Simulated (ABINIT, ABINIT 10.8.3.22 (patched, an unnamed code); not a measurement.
**CsH (Pm-3m): G0W0 with ABINIT, start to end**

Aim: the G0W0 gap of CsH (Pm-3m) on LDA, step by step.

Main program and level: ABINIT 10.8.3.22 (patched build); LDA and many-body steps on it, plane waves.

### 1. Set-up

The structure is cubic, space group Pm-3m (No. 221). The conventional cell has a = 3.818 Å, b = 3.818 Å, c = 3.818 Å, α = 90.00°, β = 90.00°, γ = 90.00°. Cs has 8 H at 3.31 Å nearest. Nearest to H lie 8 Cs at 3.31 Å. Farther neighbours are not listed.

The cell and positions are those that the Materials Project relaxed with its own functionals (PBE, PBE+U or r2SCAN), kept fixed. Spin-orbit coupling is left out unless a step names it.

### 2. Ground state

This step: ABINIT 10.8.3.22 (patched build); DFT, LDA, plane waves, norm-conserving pseudopotentials.

The ground-state density comes first.

File run.abi:

```
acell 3*1.0 Angstrom
rprim 
  3.818408540000 0.000000000000 0.000000000000
  0.000000000000 3.818408540000 0.000000000000
  0.000000000000 0.000000000000 3.818408540000
ntypat 2
znucl 55 1
natom 2
typat 1 2
xred 
  0.000000000000 0.000000000000 0.000000000000
  0.500000000000 0.500000000000 0.500000000000
pp_dirpath "pseudos"
pseudos "Cs.upf, H.upf"
ecut 31
ngkpt 6 6 6
nshiftk 1
shiftk 0 0 0
kptopt 1
chksymbreak 0
nband 10
occopt 1
tolvrs 1e-10
nstep 60
prtwf 0
optforces 0
optstress 0
indata_prefix "in"
outdata_prefix "out"
tmpdata_prefix "tmp"
```

The run is started by

```sh
$ abinit run.abi > log
```

Numbers of over 12 decimals in the logs are rounded to 6 here.

Log:

```text
.Version 10.8.3.22 of ABINIT. v10.8.2 released Aug 2026.

 Symmetries : space group Pm -3 m (#221); Bravais cP (primitive cubic)
================================================================================
 Values of the parameters that define the memory need of the present run
     intxc =       0    ionmov =       0      iscf =       7    lmnmax =       8
     lnmax =       8     mgfft =      40  mpssoang =       4    mqgrid =    3001
     natom =       2  nloc_mem =       1    nspden =       1   nspinor =       1
    nsppol =       1      nsym =      48    n1xccc =    2501    ntypat =       2
    occopt =       1   xclevel =       1
-    mband =          10        mffmem =           1         mkmem =          20
       mpw =        3124          nfft =       64000          nkpt =          20
================================================================================
  Rough estimation (10% accuracy) of disk space for files :
================================================================================

--------------------------------------------------------------------------------
------------- Echo of variables that govern the present computation ------------
--------------------------------------------------------------------------------
 -outvars: echo values of preprocessed input variables --------
            acell      1.8897261259E+00  1.8897261259E+00  1.8897261259E+00 Bohr

      chksymbreak           0
             ecut      3.10000000E+01 Hartree
-          fftalg         112

              ixc       -1012
              kpt      0.00000000E+00  0.00000000E+00  0.00000000E+00
                       1.66666667E-01  0.00000000E+00  0.00000000E+00
                       3.33333333E-01  0.00000000E+00  0.00000000E+00
                       5.00000000E-01  0.00000000E+00  0.00000000E+00
                       1.66666667E-01  1.66666667E-01  0.00000000E+00
                       3.33333333E-01  1.66666667E-01  0.00000000E+00
                       5.00000000E-01  1.66666667E-01  0.00000000E+00
                       3.33333333E-01  3.33333333E-01  0.00000000E+00
                       5.00000000E-01  3.33333333E-01  0.00000000E+00
   [... 9 further rows ...]
                       5.00000000E-01  5.00000000E-01  3.33333333E-01
                       5.00000000E-01  5.00000000E-01  5.00000000E-01
         kptrlatt        6    0    0      0    6    0      0    0    6
          kptrlen      4.32944783E+01
P           mkmem          20
            natom           2
            nband          10
            ngfft          40      40      40
             nkpt          20
            nstep          60
             nsym          48
           ntypat           2
              occ      2.000000  2.000000  2.000000  2.000000  2.000000  0.000000
                       0.000000  0.000000  0.000000  0.000000
        optforces           0
        optstress           0
            prtwf           0
            rprim      3.8184085400E+00  0.0000000000E+00  0.0000000000E+00
[...]
spgroup         221

           tolvrs      1.00000000E-10

             xred      0.0000000000E+00  0.0000000000E+00  0.0000000000E+00
[...]
znucl       55.00000    1.00000

================================================================================

 chkinp: Checking input parameters for consistency.

================================================================================
== DATASET  1 ==================================================================
-   mpi_nproc: 1, omp_nthreads: -1 (-1 if OMP is not activated)

--- !DatasetInfo
iteration_state: {dtset: 1, }
dimensions: {natom: 2, nkpt: 20, mband: 10, nsppol: 1, nspinor: 1, nspden: 1, mpw: 3124, }
cutoff_energies: {ecut:  31.0, pawecutdg:  -1.0, }
electrons: {nelect:   1.00000000E+01, charge:   0.00000000E+00, occopt:   1.00000000E+00, tsmear:   1.00000000E-02, }

 Real(R)+Recip(G) space primitive vectors, cartesian coordinates (Bohr,Bohr^-1):
 R(1)=  7.2157464  0.0000000  0.0000000  G(1)=  0.1385858  0.0000000  0.0000000
 R(2)=  0.0000000  7.2157464  0.0000000  G(2)=  0.0000000  0.1385858  0.0000000
 R(3)=  0.0000000  0.0000000  7.2157464  G(3)=  0.0000000  0.0000000  0.1385858
 Unit cell volume ucvol=  3.7570224E+02 bohr^3
 Angles (23,13,12)=  9.00000000E+01  9.00000000E+01  9.00000000E+01 degrees

 getcut: wavevector=  0.0000  0.0000  0.0000  ngfft=  40  40  40
         ecut(hartree)=     31.000   => boxcut(ratio)=   2.21173

 getcut : COMMENT -
  Note that boxcut > 2.2 ; recall that boxcut=Gcut(box)/Gcut(sphere) = 2
  is sufficient for exact treatment of convolution.
  Such a large boxcut is a waste : you could raise ecut
  e.g. ecut=   37.911173 Hartrees makes boxcut=2

--- Pseudopotential description ------------------------------------------------
- Cs Generated using ONCVPSP code by D. R. Hamann
- 55.00000   9.00000  201201                  znucl, zion, pspdat
12 -1012 3 -1 2328                            pspcod,pspxc,lmax,lloc,mmax
     nproj     2     2     2     2
  pspatm : epsatm=   21.68725381
         --- l  ekb(1:nproj) -->
[...]
pspatm: atomic psp has been read  and splines computed

- H Generated using ONCVPSP code by D. R. Hamann
-  1.00000   1.00000  180309                  znucl, zion, pspdat
12 -1012 1 -1 1180                            pspcod,pspxc,lmax,lloc,mmax
     nproj     2     1     0     0
  pspatm : epsatm=    0.35439867
         --- l  ekb(1:nproj) -->
             0   -1.665338   -0.519510
             1   -0.275071
 pspatm: atomic psp has been read  and splines computed

   2.20416525E+02                                ecore*ucvol(ha*bohr**3)
--------------------------------------------------------------------------------

_setup2: Arith. and geom. avg. npw (full set) are    3096.431    3096.400

================================================================================

--- !BeginCycle
iteration_state: {dtset: 1, }
solver: {iscf: 7, nstep: 60, nline: 4, wfoptalg: 0, }
tolerances: {tolvrs: 1.00E-10, }

     iter   Etot(hartree)      deltaE(h)  residm     vres2
 ETOT  1  -23.997470514663    -2.400E+01 2.145E-02 1.848E+02
 ETOT  2  -24.027199240022    -2.973E-02 3.040E-03 1.025E+00
 ETOT  3  -24.027444452491    -2.452E-04 5.630E-04 6.028E-01
 ETOT  4  -24.027489779309    -4.533E-05 1.928E-04 1.178E-03
 ETOT  5  -24.027490015139    -2.358E-07 4.084E-04 2.575E-05
 ETOT  6  -24.027490025628    -1.049E-08 2.154E-04 1.484E-06
 ETOT  7  -24.027490026184    -5.563E-10 2.925E-04 1.007E-07
 ETOT  8  -24.027490026223    -3.840E-11 1.161E-04 2.986E-09
 ETOT  9  -24.027490026224    -1.577E-12 1.598E-04 1.404E-11

 At SCF step    9       vres2   =  1.40E-11 < tolvrs=  1.00E-10 =>converged.

--- !ResultsGS
iteration_state: {dtset: 1, }
comment   : Summary of ground state results
lattice_vectors:
- [  7.2157464,   0.0000000,   0.0000000, ]
- [  0.0000000,   7.2157464,   0.0000000, ]
- [  0.0000000,   0.0000000,   7.2157464, ]
lattice_lengths: [   7.21575,    7.21575,    7.21575, ]
lattice_angles: [ 90.000,  90.000,  90.000, ] # degrees, (23, 13, 12)
lattice_volume:   3.7570224E+02
convergence: {deltae: -1.577E-12, res2:  1.404E-11, residm:  1.598E-04, diffor:  0.000E+00, }
etotal    :  -2.40274900E+01
entropy   :   0.00000000E+00
fermie    :   9.74770386E-02
cartesian_stress_tensor: null
pressure_GPa: null
xred      :
- [  0.0000E+00,   0.0000E+00,   0.0000E+00, Cs]
- [  5.0000E-01,   5.0000E-01,   5.0000E-01,  H]
cartesian_forces: null
force_length_stats: {min: null, max: null, mean: null, }

 Integrated electronic density in atomic spheres:
 ------------------------------------------------
 Atom  Sphere_radius  Integrated_density
    1        2.00000          4.47155990
    2        2.00000          1.06597670
================================================================================

 ----iterations are completed or convergence reached----

 Mean square residual over all n,k,spin=   11.098E-07; max=  15.977E-05
 reduced coordinates (array xred) for    2 atoms
       0.000000000000      0.000000000000      0.000000000000
       0.500000000000      0.500000000000      0.500000000000
 rms dE/dt=  0.0000E+00; max dE/dt=  0.0000E+00; dE/dt below (all hartree)
    1       0.000000000000      0.000000000000      0.000000000000
    2       0.000000000000      0.000000000000      0.000000000000

 cartesian coordinates (angstrom) at end:
    1      0.000000     0.000000     0.000000
    2      1.909204     1.909204     1.909204
 length scales=  1.889726125908  1.889726125908  1.889726125908 bohr
              =  1.000000000000  1.000000000000  1.000000000000 angstroms
 prteigrs : about to open file out_EIG
 Fermi (or HOMO) energy (hartree) =   0.09748   Average Vxc (hartree)=  -0.30894
 Eigenvalues (hartree) for nkpt=  20  k points:
 kpt#   1, nband= 10, wtk=  0.00463, kpt=  0.0000  0.0000  0.0000 (reduced coord)
  -0.70814   -0.19339   -0.19339   -0.19339    0.01979    0.21163    0.21163    0.35371
   0.44236    0.44286
 prteigrs : prtvol=0 or 1, do not print more k-points.

--- !EnergyTerms
iteration_state     : {dtset: 1, }
comment             : Components of total free energy in Hartree
kinetic             :  5.64818551155289E+00
hartree             :  2.82510975350182E+00
xc                  : -7.19556179025091E+00
Ewald energy        : -1.71218074924922E+01
psp_core            :  5.86678767244908E-01
local_psp           : -1.20726242277956E+01
non_local_psp       :  3.30252945201488E+00
total_energy        : -2.40274900262242E+01
total_energy_eV     : -6.53821311625044E+02
band_energy         : -2.55694101041252E+00

== END DATASET(S) ==============================================================
================================================================================

 -outvars: echo values of variables after computation  --------
           etotal     -2.4027490026E+01
            nband          10
             nkpt          20
          spgroup         221
 [... the other variables as echoed above ...]

 Calculation completed.
```

The job ended after 17 s (1 MPI rank of Arm Neoverse V1, shared host; peak memory 0.07 GiB).

This step gave:

* total energy: -653.8213 eV
* gap: 2.297 eV
* k of the valence top: 0.5, 0.5, 0.5
* k of the conduction bottom: 0.5, 0, 0
* least direct gap: 2.488 eV

The gap is indirect, with the least direct gap 0.19 eV higher.

(Continued in part 2 of 3.)

[Paths, hosts, dates, memory and timing lines, banners, echoed tables and standing remarks are left out of the program output.]

[Logs are printed without paths, hosts, clocks, repeated set-up lines and the standing remarks that a program may print on its own settings, such as how far it seeks lower states.]

[Runs of the session that timed out or met a known fault of the program may be left out.]

[Hosts, paths, dates, database ids (printed as entryN), source tags and the programs' standing remarks are cut or masked in the printed files.]

[G0W0 gaps are taken among the corrected bands and points alone; a level outside them can change the order at an edge.]

[Where the unnamed code stands beside ABINIT at settings called matched, ABINIT's density can come from a denser mesh and the files from another edition; pairs whose starting gaps differed by over 0.03 eV were left out, so agreement reads better than it is.]
